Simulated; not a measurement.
# O_Br (0) in a 60-atom cell of Na3BrO (Pm-3m)

One charge state (0) of a antisite in Na3BrO (Pm-3m), run in a cell of 60 host atoms with 1 Br taken out and 1 O put in.

Calculated with an electronic-structure code; plane-wave PAW DFT, PBEsol; relaxation and single points of a defect supercell.

## Step 1: The structure

The cell holds 60 atoms: 36 Na, 11 Br and 13 O. Cell: a = 10.156 Å, b = 12.847 Å, c = 9.084 Å, α = 90.0°, β = 90.0°, γ = 108.4°. It derives from Na3BrO (space group Pm-3m). Nearest the centre at fractional (0.667, 0.667, 0.500): O57 at 0.00 Å, Na36 at 3.21 Å, Na51 at 3.21 Å, Na52 at 3.21 Å, Na32 at 3.21 Å, Na24 at 3.21 Å, Na33 at 3.21 Å, Na48 at 3.21 Å.

Known beforehand: the electronic dielectric constant, 3.26, and the static one, 9.40, from a response run on this crystal (DFPT, PBEsol) at that run's own cell.

The cell's shortest repeat is 9.1 Å.

The total moment is held at 1 μB.

## Step 2: Relaxation, PBEsol

Each atom starts 0.05 Å or so off its site in a random direction: a symmetric start keeps its symmetry, and would miss off-centre moves and Jahn–Teller distortions. Forces are taken at one point at (¼, ¼, ¼). The electron count is odd, so at least one spin is unpaired; this run locks the moment at 1 μB.

File q0_M1.relax/input.yaml:

```yaml
crystal:
  lattice:
    - [9.08406599, 4.54203299, 0.0]
    - [-9.08406599, 9.08406599, 0.0]
    - [0.0, 0.0, 9.08406599]
  atoms:
    - { symbol: Na, position: [0.16666667, 0.16666667, 0.25] }
    - { symbol: Na, position: [0.5, 0.0, 0.25] }
    - { symbol: Na, position: [0.83333333, 0.33333333, 0.25] }
    - { symbol: Na, position: [0.16666667, 0.41666667, 0.25] }
    - { symbol: Na, position: [0.5, 0.25, 0.25] }
    - { symbol: Na, position: [0.83333333, 0.08333333, 0.25] }
    - { symbol: Na, position: [0.0, 0.25, 0.0] }
    - { symbol: Na, position: [0.33333333, 0.08333333, 0.0] }
    - { symbol: Na, position: [0.66666667, 0.41666667, 0.0] }
    - { symbol: Br, position: [0.0, 0.0, 0.0] }
    - { symbol: Br, position: [0.33333333, 0.33333333, 0.0] }
    - { symbol: Br, position: [0.66666667, 0.16666667, 0.0] }
    - { symbol: O, position: [0.0, 0.25, 0.25] }
    - { symbol: O, position: [0.33333333, 0.08333333, 0.25] }
    - { symbol: O, position: [0.66666667, 0.41666667, 0.25] }
    - { symbol: Na, position: [0.16666667, 0.16666667, 0.75] }
    - { symbol: Na, position: [0.5, 0.0, 0.75] }
    - { symbol: Na, position: [0.83333333, 0.33333333, 0.75] }
    - { symbol: Na, position: [0.16666667, 0.41666667, 0.75] }
    - { symbol: Na, position: [0.5, 0.25, 0.75] }
    - { symbol: Na, position: [0.83333333, 0.08333333, 0.75] }
    - { symbol: Na, position: [0.0, 0.25, 0.5] }
    - { symbol: Na, position: [0.33333333, 0.08333333, 0.5] }
    - { symbol: Na, position: [0.66666667, 0.41666667, 0.5] }
    - { symbol: Br, position: [0.0, 0.0, 0.5] }
    - { symbol: Br, position: [0.33333333, 0.33333333, 0.5] }
    - { symbol: Br, position: [0.66666667, 0.16666667, 0.5] }
    - { symbol: O, position: [0.0, 0.25, 0.75] }
    - { symbol: O, position: [0.33333333, 0.08333333, 0.75] }
    - { symbol: O, position: [0.66666667, 0.41666667, 0.75] }
    - { symbol: Na, position: [0.16666667, 0.66666667, 0.25] }
    - { symbol: Na, position: [0.5, 0.5, 0.25] }
    - { symbol: Na, position: [0.83333333, 0.83333333, 0.25] }
    - { symbol: Na, position: [0.16666667, 0.91666667, 0.25] }
    - { symbol: Na, position: [0.5, 0.75, 0.25] }
    - { symbol: Na, position: [0.83333333, 0.58333333, 0.25] }
    - { symbol: Na, position: [0.0, 0.75, 0.0] }
    - { symbol: Na, position: [0.33333333, 0.58333333, 0.0] }
    - { symbol: Na, position: [0.66666667, 0.91666667, 0.0] }
    - { symbol: Br, position: [0.0, 0.5, 0.0] }
    - { symbol: Br, position: [0.33333333, 0.83333333, 0.0] }
    - { symbol: Br, position: [0.66666667, 0.66666667, 0.0] }
    - { symbol: O, position: [0.0, 0.75, 0.25] }
    - { symbol: O, position: [0.33333333, 0.58333333, 0.25] }
    - { symbol: O, position: [0.66666667, 0.91666667, 0.25] }
    - { symbol: Na, position: [0.16666667, 0.66666667, 0.75] }
    - { symbol: Na, position: [0.5, 0.5, 0.75] }
    - { symbol: Na, position: [0.83333333, 0.83333333, 0.75] }
    - { symbol: Na, position: [0.16666667, 0.91666667, 0.75] }
    - { symbol: Na, position: [0.5, 0.75, 0.75] }
    - { symbol: Na, position: [0.83333333, 0.58333333, 0.75] }
    - { symbol: Na, position: [0.0, 0.75, 0.5] }
    - { symbol: Na, position: [0.33333333, 0.58333333, 0.5] }
    - { symbol: Na, position: [0.66666667, 0.91666667, 0.5] }
    - { symbol: Br, position: [0.0, 0.5, 0.5] }
    - { symbol: Br, position: [0.33333333, 0.83333333, 0.5] }
    - { symbol: O, position: [0.66666667, 0.66666667, 0.5] }
    - { symbol: O, position: [0.0, 0.75, 0.75] }
    - { symbol: O, position: [0.33333333, 0.58333333, 0.75] }
    - { symbol: O, position: [0.66666667, 0.91666667, 0.75] }
  host:
    repeats: [1, 2, 2]
    atoms:
      - { symbol: Na, position: [0.16666667, 0.33333333, 0.5] }
      - { symbol: Na, position: [0.5, 0.0, 0.5] }
      # ... 13 more atoms of the perfect host
basis:
  ecutwfc: 420
  xc_grid: 2
hamiltonian:
  xc: pbesol
kpoints:
  mp_grid: { grid: [1, 1, 1], shift: [0.25, 0.25, 0.25] }
magnetization:
  spin_polarized: true
  initial_magnetization: 1
  spin_locking: { lock_magnetization: hard }
scf:
  occupations: { method: fixed }
  max_iter: 60
output:
  forces: true
  charged_corrections:
    epsilon: 3.26
    static_epsilon: 9.4
    defect_position: [0.666667, 0.666667, 0.5]
relax:
  f_tol: 0.02
  max_steps: 80
  random_displacement: { amplitude: 0.05, seed: 6367 }
checkpoint:
  write: "../q0_M1.relax.run"
  compress: false
  write_wavefunctions: true
  write_every: 100000
```

Started as:

```
> dft run input.yaml --threads 4 --pin off --max-ram 7536MiB --backend cpu --events-out ev --progress --plain --runs-dir out
```

Numbers of over 12 decimals in the logs are rounded to 6 here.

What it wrote:

```text
[... repeated set-up lines and file paths are left out, and long positions are rounded to six places ...]
Engine: dft, aarch64-unknown-linux-gnu
Pseudopotentials: kind: paw
Pseudopotential: Na, paw, valence charge 9, recommended cutoff 420 eV (normal), Na.paw
Pseudopotential: Br, paw, valence charge 7, recommended cutoff 420 eV (normal), Br.paw
Pseudopotential: O, paw, valence charge 6, recommended cutoff 420 eV (normal), O.paw
Functional definition: PBEsol
  exchange = pbesol_x
  correlation = pbesol_c
Crystal: 60 atoms, lattice volume = 1124.429 Å³
Basis set: ecut = 420 eV, 22007 PW (Γ), exchange–correlation on 144×180×128 points (8 copies of the dense FFT grid, shifted against one another)
Bands: 300, of which v1, the nominal top of the filled ones, is band 240 counted from 1 (239 counted from 0)
Symmetry: 1 space group operations
k-points: 1
Non-local potential: Na, projectors of the file, l = 0: 3, l = 1: 2, l = 2: 1
Non-local potential: Br, projectors of the file, l = 0: 2, l = 1: 2, l = 2: 2
Non-local potential: O, projectors of the file, l = 0: 2, l = 1: 2, l = 2: 1
PAW form: soft (Blöchl's): semilocal exchange-correlation on the pseudo side does not see the compensation charge
PAW frozen core: Na, regenerated for the run's functional, and the local potential with it (the file was generated under x = pbe(κ = 0.804, μ = 0.219515), c = pbe(β = 0.066725))
PAW frozen core: Br, regenerated for the run's functional, and the local potential with it (the file was generated under x = pbe(κ = 0.804, μ = 0.219515), c = pbe(β = 0.066725))
PAW frozen core: O, regenerated for the run's functional, and the local potential with it (the file was generated under x = pbe(κ = 0.804, μ = 0.219515), c = pbe(β = 0.066725))
PAW one-centre angular grid: Na, 110 points (default); XC on 64 Gauss nodes
PAW one-centre angular grid: Br, 110 points (default); XC on 64 Gauss nodes
PAW one-centre angular grid: O, 110 points (default); XC on 64 Gauss nodes
Initial density: superposition of atomic densities (chi_scale 0.1, normalization cell, long waves kept (reshape's long-wave potential 0.15 eV rms))
Starting moments: Σ|m| = 1 μB on 60 of 60 sites
Initial wavefunctions: pseudopotential atomic-orbital guess
Functional: x = pbesol(κ = 0.804, μ = 0.123457), c = pbesol(β = 0.046)
SCF iter   1: F=—  HF=-90602.547369 eV  |F-HF|=—  |Δ(HF+E_count)|=         —  Δρ=4.86e-2 (↑4.21e-2 ↓4.86e-2)  dr2=1.20e2  dr2_m=3.10e-1  M=1.000 μB ∫|m|=1.043 μB  β_m=0.30  ethr=3.10e-3  ⟨swp⟩=5.0  Hψ=1982  notcnv=0  defer=114
preconditioner: auto → Resta (q_TF=auto, 2.367 Å⁻¹)  ε∞=4.1  [insulator: Δε(μ)=0.060 eV  Ē_g=7.521 eV  n_scr=252 (ndim 8)  ℏωp=13.3 eV  f_vac=0.000  ε∞_Penn≈4.1]
spin=Collinear: Resta preconditioning applied to the charge; magnetization (m = ρ↑ − ρ↓) channel mixes plain (no charge-response kernel on spin).
SCF iter   2: F=—  HF=-90584.445944 eV  |F-HF|=—  |Δ(HF+E_count)|=    1.81e1  Δρ=2.92e-2 (↑2.59e-2 ↓2.92e-2)  dr2=4.48e1  dr2_m=8.52e-2  M=1.000 μB ∫|m|=1.042 μB  β_m=0.32  ethr=3.10e-3  ⟨swp⟩=4.0  Hψ=1259  notcnv=0  defer=117
SCF iter   3: F=—  HF=-90576.494622 eV  |F-HF|=—  |Δ(HF+E_count)|=    7.95e0  Δρ=2.09e-2 (↑1.35e-2 ↓2.09e-2)  dr2=1.75e1  dr2_m=6.22e-1  M=1.000 μB ∫|m|=1.153 μB  β_m=0.40  ethr=3.10e-3  ⟨swp⟩=3.0  Hψ=803  notcnv=0  defer=112
SCF iter   4: F=—  HF=-90571.034137 eV  |F-HF|=—  |Δ(HF+E_count)|=    5.46e0  Δρ=9.09e-3 (↑5.77e-3 ↓9.09e-3)  dr2=3.07e0  dr2_m=1.48e-1  M=1.000 μB ∫|m|=1.115 μB  β_m=0.50  ethr=3.10e-3  ⟨swp⟩=3.0  Hψ=1032  notcnv=0  defer=114
SCF iter   5: F=—  HF=-90570.296243 eV  |F-HF|=—  |Δ(HF+E_count)|=   7.38e-1  Δρ=4.08e-3 (↑3.22e-3 ↓4.08e-3)  dr2=8.39e-1  dr2_m=3.42e-2  M=1.000 μB ∫|m|=1.125 μB  β_m=0.58  ethr=6.40e-4  ⟨swp⟩=2.0  Hψ=778  notcnv=0  defer=117
SCF iter   6: F=—  HF=-90570.168792 eV  |F-HF|=—  |Δ(HF+E_count)|=   1.27e-1  Δρ=1.65e-3 (↑1.57e-3 ↓1.65e-3)  dr2=1.15e-1  dr2_m=1.98e-3  M=1.000 μB ∫|m|=1.139 μB  β_m=0.62  ethr=1.75e-4  ⟨swp⟩=2.0  Hψ=736  notcnv=0  defer=117
SCF iter   7: F=—  HF=-90570.180100 eV  |F-HF|=—  |Δ(HF+E_count)|=   1.13e-2  Δρ=9.49e-4 (↑6.73e-4 ↓9.49e-4)  dr2=2.47e-2  dr2_m=8.90e-4  M=1.000 μB ∫|m|=1.146 μB  β_m=0.63  ethr=2.39e-5  ⟨swp⟩=2.0  Hψ=747  notcnv=0  defer=117
SCF iter   8: F=—  HF=-90570.185304 eV  |F-HF|=—  |Δ(HF+E_count)|=   5.20e-3  Δρ=5.83e-4 (↑4.12e-4 ↓5.83e-4)  dr2=8.88e-3  dr2_m=3.85e-4  M=1.000 μB ∫|m|=1.148 μB  β_m=0.58  ethr=5.16e-6  ⟨swp⟩=2.0  Hψ=673  notcnv=0  defer=117
SCF iter   9: F=—  HF=-90570.186571 eV  |F-HF|=—  |Δ(HF+E_count)|=   1.27e-3  Δρ=3.58e-4 (↑1.30e-4 ↓3.58e-4)  dr2=1.25e-3  dr2_m=3.41e-4  M=1.000 μB ∫|m|=1.149 μB  β_m=0.77  ethr=1.85e-6  ⟨swp⟩=2.0  Hψ=729  notcnv=0  defer=117
SCF iter  10: F=—  HF=-90570.187561 eV  |F-HF|=—  |Δ(HF+E_count)|=   9.90e-4  Δρ=3.62e-4 (↑1.62e-4 ↓3.62e-4)  dr2=1.71e-3  dr2_m=2.99e-4  M=1.000 μB ∫|m|=1.150 μB  β_m=0.80  ethr=2.61e-7  ⟨swp⟩=2.0  Hψ=672  notcnv=0  defer=117
SCF iter  11: F=—  HF=-90570.187713 eV  |F-HF|=—  |Δ(HF+E_count)|=   1.53e-4  Δρ=3.28e-4 (↑1.09e-4 ↓3.28e-4)  dr2=1.30e-3  dr2_m=2.61e-4  M=1.000 μB ∫|m|=1.149 μB  β_m=0.90  ethr=2.61e-7  ⟨swp⟩=2.0  Hψ=670  notcnv=0  defer=117
SCF iter  12: F=—  HF=-90570.188103 eV  |F-HF|=—  |Δ(HF+E_count)|=   3.90e-4  Δρ=3.09e-4 (↑1.19e-4 ↓3.09e-4)  dr2=1.22e-3  dr2_m=2.20e-4  M=1.000 μB ∫|m|=1.149 μB  β_m=0.84  ethr=2.61e-7  ⟨swp⟩=2.5  Hψ=673  notcnv=0  defer=117
SCF iter  13: F=—  HF=-90570.188411 eV  |F-HF|=—  |Δ(HF+E_count)|=   3.08e-4  Δρ=2.41e-4 (↑1.14e-4 ↓2.41e-4)  dr2=8.55e-4  dr2_m=1.26e-4  M=1.000 μB ∫|m|=1.149 μB  β_m=0.25  ethr=2.54e-7  ⟨swp⟩=2.5  Hψ=675  notcnv=0  defer=117
SCF iter  14: F=—  HF=-90570.188475 eV  |F-HF|=—  |Δ(HF+E_count)|=   6.41e-5  Δρ=1.96e-4 (↑4.80e-5 ↓1.96e-4)  dr2=2.59e-4  dr2_m=1.08e-4  M=1.000 μB ∫|m|=1.149 μB  β_m=0.73  ethr=1.79e-7  ⟨swp⟩=2.0  Hψ=744  notcnv=0  defer=117
SCF iter  15: F=—  HF=-90570.188763 eV  |F-HF|=—  |Δ(HF+E_count)|=   2.87e-4  Δρ=1.74e-4 (↑4.53e-5 ↓1.74e-4)  dr2=1.80e-4  dr2_m=9.00e-5  M=1.000 μB ∫|m|=1.150 μB  β_m=0.87  ethr=5.41e-8  ⟨swp⟩=3.0  Hψ=974  notcnv=0  defer=117
SCF iter  16: F=—  HF=-90570.188881 eV  |F-HF|=—  |Δ(HF+E_count)|=   1.19e-4  Δρ=1.32e-4 (↑4.53e-5 ↓1.32e-4)  dr2=2.02e-4  dr2_m=4.61e-5  M=1.000 μB ∫|m|=1.150 μB  β_m=0.93  ethr=3.75e-8  ⟨swp⟩=2.5  Hψ=667  notcnv=0  defer=117
SCF iter  17: F=—  HF=-90570.189064 eV  |F-HF|=—  |Δ(HF+E_count)|=   1.83e-4  Δρ=1.47e-4 (↑9.57e-5 ↓1.47e-4)  dr2=5.35e-4  dr2_m=2.38e-5  M=1.000 μB ∫|m|=1.151 μB  β_m=0.44  ethr=3.75e-8  ⟨swp⟩=3.0  Hψ=827  notcnv=0  defer=117  recentre
[...]
SCF iter   3: F=—  HF=-90570.924071 eV  |F-HF|=—  |Δ(HF+E_count)|=   1.16e-4  Δρ=1.86e-3 (↑5.61e-4 ↓1.86e-3)  dr2=6.24e-2  dr2_m=7.16e-3  M=1.000 μB ∫|m|=1.158 μB  β_m=0.45  ethr=6.75e-6  ⟨swp⟩=2.0  Hψ=801  notcnv=0  defer=117
SCF iter   4: F=—  HF=-90570.920289 eV  |F-HF|=—  |Δ(HF+E_count)|=   3.78e-3  Δρ=1.33e-3 (↑2.13e-4 ↓1.33e-3)  dr2=2.94e-2  dr2_m=4.00e-3  M=1.000 μB ∫|m|=1.159 μB  β_m=0.30  ethr=6.75e-6  ⟨swp⟩=2.0  Hψ=873  notcnv=0  defer=117
SCF iter   5: F=—  HF=-90570.919208 eV  |F-HF|=—  |Δ(HF+E_count)|=   1.08e-3  Δρ=3.44e-4 (↑1.78e-4 ↓3.44e-4)  dr2=2.13e-3  dr2_m=3.28e-4  M=1.000 μB ∫|m|=1.158 μB  β_m=0.36  ethr=6.13e-6  ⟨swp⟩=2.0  Hψ=504  notcnv=0  defer=113
SCF iter   6: F=—  HF=-90570.919101 eV  |F-HF|=—  |Δ(HF+E_count)|=   1.07e-4  Δρ=9.97e-5 (↑8.27e-5 ↓9.97e-5)  dr2=2.08e-4  dr2_m=3.50e-5  M=1.000 μB ∫|m|=1.158 μB  β_m=0.37  ethr=4.45e-7  ⟨swp⟩=2.0  Hψ=658  notcnv=0  defer=112
SCF iter   7: F=—  HF=-90570.919118 eV  |F-HF|=—  |Δ(HF+E_count)|=   1.73e-5  Δρ=7.50e-5 (↑2.80e-5 ↓7.50e-5)  dr2=8.88e-5  dr2_m=1.59e-5  M=1.000 μB ∫|m|=1.158 μB  β_m=0.46  ethr=4.34e-8  ⟨swp⟩=2.0  Hψ=669  notcnv=0  defer=112
SCF iter   8: F=—  HF=-90570.919887 eV  |F-HF|=—  |Δ(HF+E_count)|=   7.68e-4  Δρ=2.46e-5 (↑9.11e-6 ↓2.46e-5)  dr2=4.69e-6  dr2_m=1.98e-6  M=1.000 μB ∫|m|=1.158 μB  β_m=0.58  ethr=1.85e-8  ⟨swp⟩=2.0  Hψ=714  notcnv=0  defer=112
SCF iter   9: F=—  HF=-90570.919889 eV  |F-HF|=—  |Δ(HF+E_count)|=   2.26e-6  Δρ=1.66e-5 (↑1.01e-5 ↓1.66e-5)  dr2=5.77e-6  dr2_m=6.10e-7  M=1.000 μB ∫|m|=1.158 μB  β_m=0.51  ethr=9.79e-10  ⟨swp⟩=2.0  Hψ=678  notcnv=0  defer=112
SCF iter  10: F=—  HF=-90570.919889 eV  |F-HF|=—  |Δ(HF+E_count)|=   3.37e-7  Δρ=7.40e-6 (↑2.85e-6 ↓7.40e-6)  dr2=5.77e-7  dr2_m=1.66e-7  M=1.000 μB ∫|m|=1.158 μB  β_m=0.56  ethr=9.79e-10  ⟨swp⟩=2.0  Hψ=669  notcnv=0  defer=112
SCF iter  11: F=—  HF=-90570.919889 eV  |F-HF|=—  |Δ(HF+E_count)|=   8.55e-8  Δρ=4.18e-6 (↑2.82e-6 ↓4.18e-6)  dr2=4.59e-7  dr2_m=2.70e-8  M=1.000 μB ∫|m|=1.158 μB  β_m=0.48  ethr=1.20e-10  ⟨swp⟩=2.0  Hψ=669  notcnv=0  defer=112
iter 12 did not close the SCF: its close was put off for a magnetic moment that had not settled (scf_convergence_deferred on its scf_iter line)
SCF iter  12: F=-90570.919889 eV  HF=-90570.919889 eV  |F-HF|=3.70e-8  |Δ(HF+E_count)|=   5.17e-8  Δρ=2.55e-6 (↑9.72e-7 ↓2.55e-6)  dr2=8.82e-8  dr2_m=1.50e-8  M=1.000 μB ∫|m|=1.158 μB  β_m=0.56  ethr=2.09e-11  ⟨swp⟩=2.0  Hψ=1348  notcnv=0
iter 13 did not close the SCF: its close was put off for a magnetic moment that had not settled (scf_convergence_deferred on its scf_iter line)
SCF iter  13: F=-90570.919889 eV  HF=-90570.919889 eV  |F-HF|=4.07e-8  |Δ(HF+E_count)|=   1.70e-8  Δρ=1.51e-6 (↑5.53e-7 ↓1.51e-6)  dr2=5.09e-8  dr2_m=3.93e-9  M=1.000 μB ∫|m|=1.158 μB  β_m=0.47  ethr=1.84e-11  ⟨swp⟩=1.0  Hψ=1277  notcnv=0
iter 14 did not close the SCF: its close was put off for a magnetic moment that had not settled (scf_convergence_deferred on its scf_iter line)
SCF iter  14: F=-90570.919889 eV  HF=-90570.919889 eV  |F-HF|=2.31e-8  |Δ(HF+E_count)|=   2.52e-9  Δρ=1.39e-6 (↑2.38e-7 ↓1.39e-6)  dr2=3.09e-8  dr2_m=4.58e-9  M=1.000 μB ∫|m|=1.158 μB  β_m=0.42  ethr=1.06e-11  ⟨swp⟩=1.0  Hψ=1276  notcnv=0
SCF iter  15: F=-90570.919889 eV  HF=-90570.919889 eV  |F-HF|=4.95e-10  |Δ(HF+E_count)|=  1.46e-11  Δρ=2.60e-7 (↑1.17e-7 ↓2.60e-7)  dr2=1.41e-9  dr2_m=1.16e-10  M=1.000 μB ∫|m|=1.158 μB  ethr=6.44e-12  ⟨swp⟩=1.0  Hψ=1204  notcnv=0
SCF 14 converged in 15 iterations: F = -90570.919889 eV  dr2 = 1.41e-9
relax step  14: F+E_penalty+E_count = -90570.91988890 eV  Δ(F+E_penalty+E_count) = -2.785e-4 eV  max|allowed force component| = 1.744e-2 eV/Å  Δτ_max = 0.0201 Å  (15 SCF iters, accepted)
NSCF: frozen V_eff on 1 k-points
the band table was solved once a step of the walk had ended and its energy, with any forces and stress, was formed, with the checks that follow a solve (2449 applications of the Hamiltonian). They found nothing against the state; [...]
SCF converged after 15 iterations
Stability checked in part: among states of this total moment the steps that led to this state did not find it unstable. No probe was made; neither looks for a lower state of another moment (fixed_total_moment; see scf.lower_state_search)
Magnetization: 1.0000 μB (240.0000 up, 239.0000 down)
Absolute magnetization: 1.1590 μB (∫|ρ↑−ρ↓|, with the PAW one-centre terms)
Spin contamination: 0.0061 ħ² per cell (⟨S²⟩ above its minimum at these occupations)
Per-site moments (μB) at R_I (Å): [(5.1929671552802927e-5, 0.942115), (3.09505186065084e-5, 0.938668), (0.00096134, 0.928724), [... 57 left out ...]
Free energy (F): -90570.919889 eV
Harris-Foulkes:  -90570.919889 eV  (|F-HF|=4.95e-10)
Internal energy: -90570.919889 eV  (E = F + TS)
E sigma→0 (E₀):  -90570.919889 eV
Fermi energy:    3.351975 (↑ 3.250885, ↓ 3.351975) eV
--- Per-component energies (eV) ---
  E_band       = -7669.130397
  E_kinetic    = 8097.982578
  E_local      = -54399.835111  (includes V_loc(G=0)·N_el)
  E_nonlocal   = 5583.734957
  E_hartree    = 19601.770776
  E_xc         = -5228.995689
  E_vxc        = -4175.155270  (∫ρ·V_xc dr)
  E_paw        = -35325.614707  (= ΣΔE_a)
  E_vpaw       = -1979.429892  (= ΣTr[D̂ρ^β])
  E_aug_tail   = 0.030504  (compensation charges beyond the density's cutoff)
  E_ewald      = -28903.435889
  E_core_change = 3.442692  (= ΣΔE_core)
  E_smearing   = -0.000000  (= −TS)
  E_closure    = 0.000000  (closes the sum)
  Σ components = -90570.919889   (vs F -90570.919889, Δ=0.00e0)
--- Forces (eV/Å), atoms counted from 1 ---
  atom   1  Na    -0.00037439     0.00181824    -0.00417452
  atom   2  Na     0.00216930    -0.00094864     0.00095760
  [... 21 atoms left out ...]
  atom  24  Na     0.00888910     0.00533129    -0.00020270
  [... 7 atoms left out ...]
  atom  32  Na    -0.00037805     0.00046007    -0.01335136
  atom  33  Na    -0.00052556    -0.01072173    -0.00510050
  [... 2 atoms left out ...]
  atom  36  Na    -0.00432096     0.00340632    -0.00492710
  [... 10 atoms left out ...]
  atom  47  Na     0.00093028     0.00378192     0.01744491
  atom  48  Na    -0.00032054    -0.00590086     0.00416237
  [... 2 atoms left out ...]
  atom  51  Na     0.00092085     0.00094529     0.00292638
  atom  52  Na     0.00330743    -0.00377317    -0.00136863
  [... 1 atom left out ...]
  atom  54  Na    -0.00122357     0.00034768    -0.00124951
  [... 2 atoms left out ...]
  atom  57  O     -0.00080445    -0.00413071     0.00016672
  [... 3 atoms left out ...]
  max |Σ_I F_I| component: 2.49e-5 eV/Å
--- Band table (eV) ---
  k-point 0 ↑: bands = ["-46.6604", "-46.6572", "-46.6470", "-46.6404", [... 292 left out ...] "11.0587", "11.0809", "11.1174", "11.1366"]
  k-point 0 ↓: bands = ["-46.6604", "-46.6572", "-46.6473", "-46.6404", [... 292 left out ...] "11.0643", "11.0830", "11.1200", "11.1402"]
--- Relaxed structure (14 steps of the walk, 13 accepted, 0 SCFs on fresh bases) ---
  F+E_penalty+E_count = -90570.91988890 eV   max|allowed force component| = 1.744e-2 eV/Å
  atoms:
    - { symbol: Na, position: [0.165850, 0.166650, 0.246371] }
    - { symbol: Na, position: [0.493511, -0.008569, 0.251532] }
    [... 21 atoms left out ...]
    - { symbol: Na, position: [0.652726, 0.446230, 0.497202] }
    [... 7 atoms left out ...]
    - { symbol: Na, position: [0.497955, 0.497973, 0.240566] }
    - { symbol: Na, position: [0.835846, 0.835838, 0.250395] }
    [... 2 atoms left out ...]
    - { symbol: Na, position: [0.807946, 0.594489, 0.271810] }
    [... 10 atoms left out ...]
    - { symbol: Na, position: [0.499765, 0.499903, 0.760068] }
    - { symbol: Na, position: [0.838934, 0.838390, 0.760756] }
    [... 2 atoms left out ...]
    - { symbol: Na, position: [0.837322, 0.582252, 0.752552] }
    - { symbol: Na, position: [0.004829, 0.754756, 0.501307] }
    [... 1 atom left out ...]
    - { symbol: Na, position: [0.669825, 0.923255, 0.501549] }
    [... 2 atoms left out ...]
    - { symbol: O, position: [0.621219, 0.621091, 0.427386] }
    [... 3 atoms left out ...]
```

It took 10 min on 4 threads of Arm Neoverse V2, shared host; peak memory 3.5 GiB; 40 min of CPU time.

(Continued in part 2 of 2.)

[Logs are printed without paths, hosts, clocks, repeated set-up lines and the standing remarks that a program may print on its own settings, such as how far it seeks lower states.]

[Hosts, paths, dates, database ids (printed as entryN), source tags and the programs' standing remarks are cut or masked in the printed files.]

[A defect's name tells the site on which it was built; relaxed atoms can leave that site.]

[For some hosts the program warned that the k-mesh of the response run may be too coarse for force constants and the static dielectric constant; such warnings are not shown here.]
